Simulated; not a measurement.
# BP (F-43m): Tl_B, q = +1, part 2 of 2

One charge state (+1) of a substitutional impurity in BP (F-43m), run in a cell of 54 host atoms with 1 B taken out and 1 Tl put in.

Plane-wave PAW DFT, r2SCAN; relaxation and single points of a defect supercell at fixed charge in a uniform background.

So far: Set-up; Relaxing the atoms, r2SCAN.

### 3. Single point

Level of this step: plane-wave PAW DFT, r2SCAN; single point of a charged defect supercell on the structure relaxed with r2SCAN; PAW set soft_1.

This run also reports how far each state near the gap is spread, and the spin density at the nuclei.

Input file qp1_M3.point/input.yaml:

```yaml
crystal:
  checkpoint: "../qp1_M3.relax.run"
  host: checkpoint
total_charge: 1
basis:
  ecutwfc: 500
  xc_grid: 2
hamiltonian:
  xc: r2scan
  pseudopotentials: { kind: paw, paw: { folder: soft_1 } }
kpoints:
  mp_grid: { grid: [2, 2, 2], shift: [0.5, 0.5, 0.5] }
magnetization:
  spin_polarized: true
  initial_magnetization: 3
  spin_locking: { lock_magnetization: hard }
scf:
  occupations: { method: fixed }
  max_iter: 100
output:
  forces: true
  eigenvalues: true
  charged_corrections:
    epsilon: 9.31
    static_epsilon: 9.42
    defect_position: [0.666667, 0.333333, 0.666667]
  eigenstates: { localisation: true }
  populations: true
  efg: {}
checkpoint:
  read: "../qp1_M3.relax.run"
  write: "../qp1_M3.point.run"
  compress: false
  write_wavefunctions: false
  write_every: 100000
```

Started as:

```bash
$ dft run input.yaml --threads 4 --pin off --max-ram 7536MiB --backend cpu --events-out ev --progress --plain --runs-dir out
```

Numbers of over 12 decimals in the logs are rounded to 6 here.

Output:

```text
[...]
crystal.checkpoint: the structure is that of <dir>, a `relax` run, at its step 7: its result, under r2scan at a charge of 1 e; 54 atoms read, 0 with a starting moment; crystal.structure_sha256 for this input is
Tl: output.efg is read without spin–orbit coupling, which moves field gradients at and beside such atoms by some per cent and up to a factor of two; PAW files take it under magnetization.noncollinear and magnetization.spin_orbit
[...]
Crystal: 54 atoms, lattice volume = 630.129 Å³
Basis set: ecut = 500 eV, 16049 PW (Γ), exchange–correlation on 144×144×144 points (8 copies of the dense FFT grid, shifted against one another)
Bands: 168, of which v1, the nominal top of the filled ones, is band 113 counted from 1 (112 counted from 0)
Symmetry: 1 space group operations
[...]
k-points: 4 of 8 (time reversal used)
[...]
Stability of the state it starts from, as read at its close in the collinear treatment: not read, because the mixer in use, unlike msr1, does not test its closes by its own steps (another_mixer); its run was given moments
Starting moments: Σ|m| = 3 μB on 54 of 54 sites; this step starts from the density that it was given
[...]
SCF iter   1: F=—  HF=-36056.104676 eV  |F-HF|=—  |Δ(HF+E_count)|=         —  Δρ=9.59e-7 (↑9.49e-7 ↓9.59e-7)  dr2=1.96e-8  dr2_τ=5.60e-11  dr2_m=1.01e-11  M=3.000 μB ∫|m|=3.006 μB  β_m=1.20  ethr=2.77e-11  ⟨swp⟩=3.5  Hψ=3182  notcnv=0
[...]
SCF iter   2: F=-36056.104676 eV  HF=-36056.104676 eV  |F-HF|=2.71e-9  |Δ(HF+E_count)|=   2.15e-9  Δρ=7.24e-7 (↑7.21e-7 ↓7.24e-7)  dr2=1.12e-8  dr2_τ=3.28e-11  dr2_m=1.35e-12  M=3.000 μB ∫|m|=3.006 μB  ethr=8.73e-12  ⟨swp⟩=2.0  Hψ=2276  notcnv=0
SCF 1 converged in 2 iterations: F = -36056.104676 eV  dr2 = 1.12e-8
[...]
this state was not tested for a lower state beside it, because the mixer in use, unlike msr1, does not test its closes by its own steps (another_mixer; see scf.mixing.algorithm and scf.lower_state_search)
SCF converged after 2 iterations
Magnetization: 3.0000 μB (114.0000 up, 111.0000 down)
Absolute magnetization: 3.0075 μB (∫|ρ↑−ρ↓|, with the PAW one-centre terms)
[...]
Per-site moments (μB) at R_I (Å): [(0.00708525, 0.807875), (0.036888, 0.799765), (0.00709457, 0.807463), [... 51 left out ...]
Free energy (F): -36056.104676 eV
[...]
Internal energy: -36056.104676 eV  (E = F + TS)
E sigma→0 (E₀):  -36056.104676 eV
Fermi energy:    10.409262 (↑ 11.136917, ↓ 9.415002) eV
[...]
--- Forces (eV/Å), atoms counted from 1 ---
  atom   1  B     -0.00044200     0.00118655    -0.00120041
  atom   2  P      0.00148270     0.00179139    -0.00116080
  [... 6 atoms left out ...]
  atom   9  B      0.00232646    -0.00213923    -0.00150468
  [... 1 atom left out ...]
  atom  11  B      0.00225273    -0.00064617     0.00000518
  [... 10 atoms left out ...]
  atom  22  P     -0.00089199    -0.00049697    -0.00211828
  [... 1 atom left out ...]
  atom  24  P     -0.00259495    -0.00123364    -0.00348160
  [... 3 atoms left out ...]
  atom  28  P     -0.00220972    -0.00227315    -0.00324232
  [... 11 atoms left out ...]
  atom  40  P     -0.00470776     0.00079922    -0.00127597
  [... 4 atoms left out ...]
  atom  45  B      0.00106683    -0.00067529     0.00016633
  [... 1 atom left out ...]
  atom  47  Tl     0.00454715     0.00183501     0.00317974
  [... 3 atoms left out ...]
  atom  51  B     -0.00063051     0.00149892    -0.00072404
  [... 1 atom left out ...]
  atom  53  B      0.00114041     0.00097675     0.00154335
  [... 1 atom left out ...]
  max |Σ_I F_I| component: 6.14e-4 eV/Å
--- PAW observables at the nuclei: V_zz in 10²¹ V/m², potentials from the cell's mean, atoms counted from 1 ---
  [... 16 lines on atoms farther from the defect left out ...]
  atom   9  B  V_zz =    +0.172531   η = 0.3377   by run symmetry: allowed
            electrostatic potential = -326.517561 V   contact ρ = 485.192652 e/Å³   contact ρ_s (e/Å³): all electrons +0.123852, valence +0.144519
  [... 2 lines on atoms farther from the defect left out ...]
  atom  11  B  V_zz =    +0.215105   η = 0.2516   by run symmetry: allowed
[...]
atom  22  P  V_zz =    +3.206404   η = 0.0004   by run symmetry: allowed
[...]
atom  24  P  V_zz =    +2.688358   η = 0.0528   by run symmetry: allowed
[...]
atom  28  P  V_zz =    +2.689439   η = 0.0530   by run symmetry: allowed
[...]
atom  40  P  V_zz =    +2.686523   η = 0.0532   by run symmetry: allowed
[...]
atom  45  B  V_zz =    +0.142880   η = 0.7863   by run symmetry: allowed
[...]
atom  47  Tl V_zz =    +1.725899   η = 0.0276   by run symmetry: allowed
[...]
atom  51  B  V_zz =    +0.172552   η = 0.3413   by run symmetry: allowed
[...]
atom  53  B  V_zz =    +0.214850   η = 0.2565   by run symmetry: allowed
[...]
--- Charged-cell corrections in eV (Makov–Payne, q = +1.000 e, ε = 9.310 of the electrons, 9.420 with the ions) ---
[...]
E_corr1          = +0.260537  (monopole, q²α_M/2εL)
  F Makov-Payne    = n/a  (the rows are of the electrons' constant alone; dft place-levels tells what screens the charge)
[...]
--- Band table (eV; the first three rows and the last of 8) ---
[...]
[... further k-points left out ...]
--- Löwdin populations: 54 sites ---
  site symbol       q [e]    m [muB]
     0      B      3.6350     0.0164
     1      P      4.2474     0.0649
  [... 6 atoms left out ...]
     8      B      3.6319     0.0553
  [... 1 atom left out ...]
    10      B      3.6359     0.0562
  [... 10 atoms left out ...]
    21      P      4.3966     0.2223
  [... 1 atom left out ...]
    23      P      4.4014     0.2253
  [... 3 atoms left out ...]
    27      P      4.4013     0.2254
  [... 11 atoms left out ...]
    39      P      4.4014     0.2252
  [... 4 atoms left out ...]
    44      B      3.6341     0.0566
  [... 1 atom left out ...]
    46     Tl     12.7913     0.2874
  [... 3 atoms left out ...]
    50      B      3.6319     0.0553
  [... 1 atom left out ...]
    52      B      3.6360     0.0562
  [... 1 atom left out ...]
  spilling = 0.008811 (of n_electrons = 225.000000)
```

It took 1.8 min on 4 threads of Arm Neoverse N1, shared host; peak memory 3.1 GiB; 6.3 min of CPU time.

From eigenstates.tsv, first k-point; energies on the run's zero. The participation number counts the atoms that a state is spread over, of 54; bands count from 0.

| spin | band | energy (eV) | occupation | participation | largest share on | share |
| --- | --- | --- | --- | --- | --- | --- |
| down | 105 | 8.342 | 1.00 | 38.5 | P48 | 0.05 |
| down | 106 | 8.363 | 1.00 | 45.6 | B11 | 0.03 |
| down | 107 | 8.363 | 1.00 | 45.6 | P42 | 0.04 |
| down | 108 | 8.988 | 1.00 | 40.5 | P40 | 0.05 |
| down | 109 | 8.988 | 1.00 | 40.5 | P28 | 0.05 |
| down | 110 | 9.415 | 1.00 | 15.0 | P22 | 0.18 |
| down | 111 | 10.191 | 0.00 | 17.0 | P40 | 0.14 |
| down | 112 | 10.192 | 0.00 | 17.0 | P28 | 0.16 |
| down | 113 | 11.349 | 0.00 | 47.9 | Tl47 | 0.04 |
| down | 114 | 11.575 | 0.00 | 51.8 | B21 | 0.03 |
| down | 115 | 11.575 | 0.00 | 51.8 | P2 | 0.03 |
| up | 108 | 8.867 | 1.00 | 38.4 | P40 | 0.06 |
| up | 109 | 8.868 | 1.00 | 38.4 | P28 | 0.06 |
| up | 110 | 9.093 | 1.00 | 20.1 | P22 | 0.15 |
| up | 111 | 9.852 | 1.00 | 22.6 | P40 | 0.11 |
| up | 112 | 9.853 | 1.00 | 22.6 | P28 | 0.13 |
| up | 113 | 11.118 | 1.00 | 41.3 | Tl47 | 0.06 |
| up | 114 | 11.486 | 0.00 | 50.2 | P32 | 0.04 |
| up | 115 | 11.486 | 0.00 | 50.2 | P16 | 0.03 |
| up | 116 | 11.779 | 0.00 | 49.8 | P20 | 0.03 |
| up | 117 | 11.779 | 0.00 | 49.8 | P4 | 0.03 |
| up | 118 | 11.787 | 0.00 | 44.5 | P22 | 0.04 |

Under r2SCAN at the first k-point of a 2×2×2 shifted mesh, the highest filled state is spin up, spread over 41 of 54 atoms, and the lowest empty one, 0.93 eV below it, is spin down, spread over 17 of 54 atoms.

Valence electrons by atom (Löwdin), nearest atoms first, with the excess over far atoms of the same element, which can also hold differences between inequivalent host sites (the log counts sites from 0):

| atom | distance from the centre (Å) | electrons | excess |
| --- | --- | --- | --- |
| Tl47 | 0.00 | 12.791 | - |
| P40 | 2.38 | 4.401 | 0.137 |
| P28 | 2.38 | 4.401 | 0.137 |
| P24 | 2.38 | 4.401 | 0.137 |
| P22 | 2.38 | 4.397 | 0.132 |
| B11 | 3.25 | 3.636 | 0.006 |
| B53 | 3.25 | 3.636 | 0.006 |
| B9 | 3.25 | 3.632 | 0.002 |

The largest moments in the atoms' spheres: Tl47 0.09, P28 0.08, P24 0.08, P40 0.08, P22 0.08, P34 0.04 μB.

Contact couplings A = (2/3) μ0 ge μB gN μN ρs / (2S h), for each element's most abundant magnetic isotope:

| atom | isotope | distance from the centre (Å) | contact spin density (e/Å³) | A (MHz) |
| --- | --- | --- | --- | --- |
| Tl47 | 205Tl | 0.00 | 26.0 | 3367.8 |
| P28 | 31P | 2.38 | 0.667 | 59.7 |
| P24 | 31P | 2.38 | 0.667 | 59.7 |
| P40 | 31P | 2.38 | 0.667 | 59.6 |
| P22 | 31P | 2.38 | 0.586 | 52.4 |
| P34 | 31P | 4.94 | 0.363 | 32.5 |
| P20 | 31P | 4.94 | 0.363 | 32.4 |
| P4 | 31P | 4.94 | 0.363 | 32.4 |
| P32 | 31P | 4.94 | 0.304 | 27.2 |
| P16 | 31P | 4.94 | 0.304 | 27.2 |

From the caveats of place-levels on the r2SCAN run of this state at a 2×2×2 shifted mesh, each cut to its opening words:

- charge +1 (3 μB): its alignment with the host at atomic sites is doubtful: the mean over the far sites moves by -0.1206 eV from their farther parts to their nearer, more than [...]
- charge +1 (3 μB): its moments are held at its close (magnetization.spin_locking), by a field of 0.728 eV a Bohr magneton, and its energy and levels are of the state that this [...]
- charge +1 (3 μB): flagged: stability check not made

### 4. Outcome

* charge: +1
* total moment: 3.00 μB, locked in the input
* energy over the lowest state of this charge, uncorrected: 1.56 eV
* energy gained in the first finished relaxation of this state as set up: 12.89 eV, from the randomly displaced start
* largest displacement from the ideal sites: 0.41 Å
* neighbours of Tl47: P 2.38, P 2.38, P 2.38, P 2.39, B 3.25, B 3.25, B 3.25, B 3.25, B 3.25, B 3.25, B 3.25, B 3.25, B 3.25, B 3.26 Å
* move of Tl47 off its site: 0.01 Å
* highest filled state at the first k-point: spin up, spread over 41 of 54 atoms
* lowest empty state at the first k-point: 0.93 eV below it, spin down, spread over 17 of 54 atoms

In words: At charge +1 the cell relaxes by 12.89 eV from its start (a figure that depends in part on that start) in its first finished relaxation; after the last one (r2SCAN) atoms stand up to 0.41 Å from the ideal sites; at the first k-point the highest filled state is spread over 41 of 54 atoms and the lowest empty one lies 0.93 eV below it. place-levels (r2SCAN) holds charge +1 at 1 μB (lowest) and 3 μB (1.56 eV over the lowest), and puts (+1/0) at -0.05 eV (with band filling) above the valence top, with a gap of 1.41 eV. Another run of this charge, with another spin or start, lies 1.56 eV lower under r2SCAN at a 2×2×2 shifted mesh, so this is not the ground state. The energy fell by 12.886 eV from the randomly displaced start; against the sites as typed, P22 ends farthest off, by 0.41 Å, once the mean shift is taken out. Under r2SCAN the spin or a carrier reads as spread out; as far as it is, those hyperfine couplings shrink as the cell grows and aren't those of a centre alone. What this leaves open: r2SCAN makes the gap too small and tends to spread out bound carriers; spin–orbit coupling, which can matter with heavy atoms, is left out.

[Logs are printed without paths, hosts, clocks, repeated set-up lines and the standing remarks that a program may print on its own settings, such as how far it seeks lower states.]

[Hosts, paths, dates, database ids (printed as entryN), source tags and the programs' standing remarks are cut or masked in the printed files.]

[A defect's name tells the site on which it was built; relaxed atoms can leave that site.]

[For some hosts the program warned that the k-mesh of the response run may be too coarse for force constants and the static dielectric constant; such warnings are not shown here.]
